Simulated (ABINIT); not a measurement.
Related calculations, starting from Be3N2 (P6_3/mmc).

```xyz
10
Lattice="2.8417 0.0000 0.0000 -1.4208 2.4610 0.0000 0.0000 0.0000 9.7468" Properties=species:S:1:pos:R:3 pbc="T T T"
Be    0.0000    1.6406    0.7650
Be    1.4208    0.8203    5.6384
Be    1.4208    0.8203    8.9819
Be    0.0000    1.6406    4.1084
Be    0.0000    0.0000    2.4367
Be    0.0000    0.0000    7.3101
N     0.0000    0.0000    0.0000
N     0.0000    0.0000    4.8734
N     0.0000    1.6406    2.4367
N     1.4208    0.8203    7.3101
```

The cell and positions are those that the Materials Project relaxed with its own functionals (PBE, PBE+U or r2SCAN), kept fixed.

G0W0 on PBEsol (6×6×2 mesh, Godby-Needs plasmon pole), bands and screening cutoff raised together. Program: ABINIT 10.8.3.

```tsv
run	1000 / bands	G0W0 gap (eV)
467 bands, screening to 274.8 eV	2.141	4.868
229 bands, screening to 164.9 eV	4.367	4.729
156 bands, screening to 123.5 eV	6.41	4.641
110 bands, screening to 93.3 eV	9.091	4.515
77 bands, screening to 68.6 eV	12.99	4.476
```

Fit the values against 1000 / bands by a straight line and predict the withheld run, 329 bands, screening to 214.4 eV (1000 / bands = 3.04). How good is the prediction?

Least squares: the means are x = 6.999 and y = 4.646 eV; Σ(x − x̄)(y − ȳ) = -2.586 and Σ(x − x̄)² = 71.1, so the slope is -0.03637.

G0W0: 4.900 −0.0364 x eV, with an r.m.s. residual of 0.041 eV. It predicts 4.790 eV; the run gave 4.807 eV, a miss of +0.017 eV, 4 % of the range of the series. The prediction is good.

With all rows in place the slope between neighbours lies between -0.06791 and -0.01001, so the series is no line and its intercept is not to be trusted; the two rows nearest to it give 5.013 eV.

Limits: not at the basis limit.

Wall times in the study that this comes from, which may hold more runs than are used here (ABINIT, PBEsol, Be3N2, 10 atoms, cutoff 38 Ha), all on 4 MPI ranks of Arm Neoverse V1, shared host:

| run | k-mesh | bands | screening cutoff | frequencies | wall time |
| --- | --- | --- | --- | --- | --- |
| SCF | 9×9×2 | – | – | – | 38 s |
| states at fixed density | 6×6×2 | 513 | – | – | 14 min |
| screening | 6×6×2 | 77 | 2.5 Ha | plasmon pole | 58 s |
| G0W0 self-energy | 6×6×2 | 77 | 2.5 Ha | plasmon pole | 8.7 s |
| screening | 6×6×2 | 110 | 3.4 Ha | plasmon pole | 2.1 min |
| G0W0 self-energy | 6×6×2 | 110 | 3.4 Ha | plasmon pole | 16 s |
| screening | 6×6×2 | 156 | 4.5 Ha | plasmon pole | 3.6 min |
| G0W0 self-energy | 6×6×2 | 156 | 4.5 Ha | plasmon pole | 38 s |
| screening | 6×6×2 | 229 | 6.1 Ha | plasmon pole | 6.6 min |
| G0W0 self-energy | 6×6×2 | 229 | 6.1 Ha | plasmon pole | 96 s |
| screening | 6×6×2 | 329 | 7.9 Ha | plasmon pole | 20 min |
| G0W0 self-energy | 6×6×2 | 329 | 7.9 Ha | plasmon pole | 5.7 min |
| screening | 6×6×2 | 467 | 10.1 Ha | plasmon pole | 35 min |
| G0W0 self-energy | 6×6×2 | 467 | 10.1 Ha | plasmon pole | 15 min |

Each time is that of one step. Some steps read the files of earlier runs, which need not all be listed here.

[Paths, hosts, dates, memory and timing lines, banners, echoed tables and standing remarks are left out of the program output.]

[Logs are printed without paths, hosts, clocks, repeated set-up lines and the standing remarks that a program may print on its own settings, such as how far it seeks lower states.]

[Runs of the session that timed out or met a known fault of the program may be left out.]

[Hosts, paths, dates, database ids (printed as entryN), source tags and the programs' standing remarks are cut or masked in the printed files.]

[G0W0 gaps are taken among the corrected bands and points alone; a level outside them can change the order at an edge.]

[Where the unnamed code stands beside ABINIT at settings called matched, ABINIT's density can come from a denser mesh and the files from another edition; pairs whose starting gaps differed by over 0.03 eV were left out, so agreement reads better than it is.]
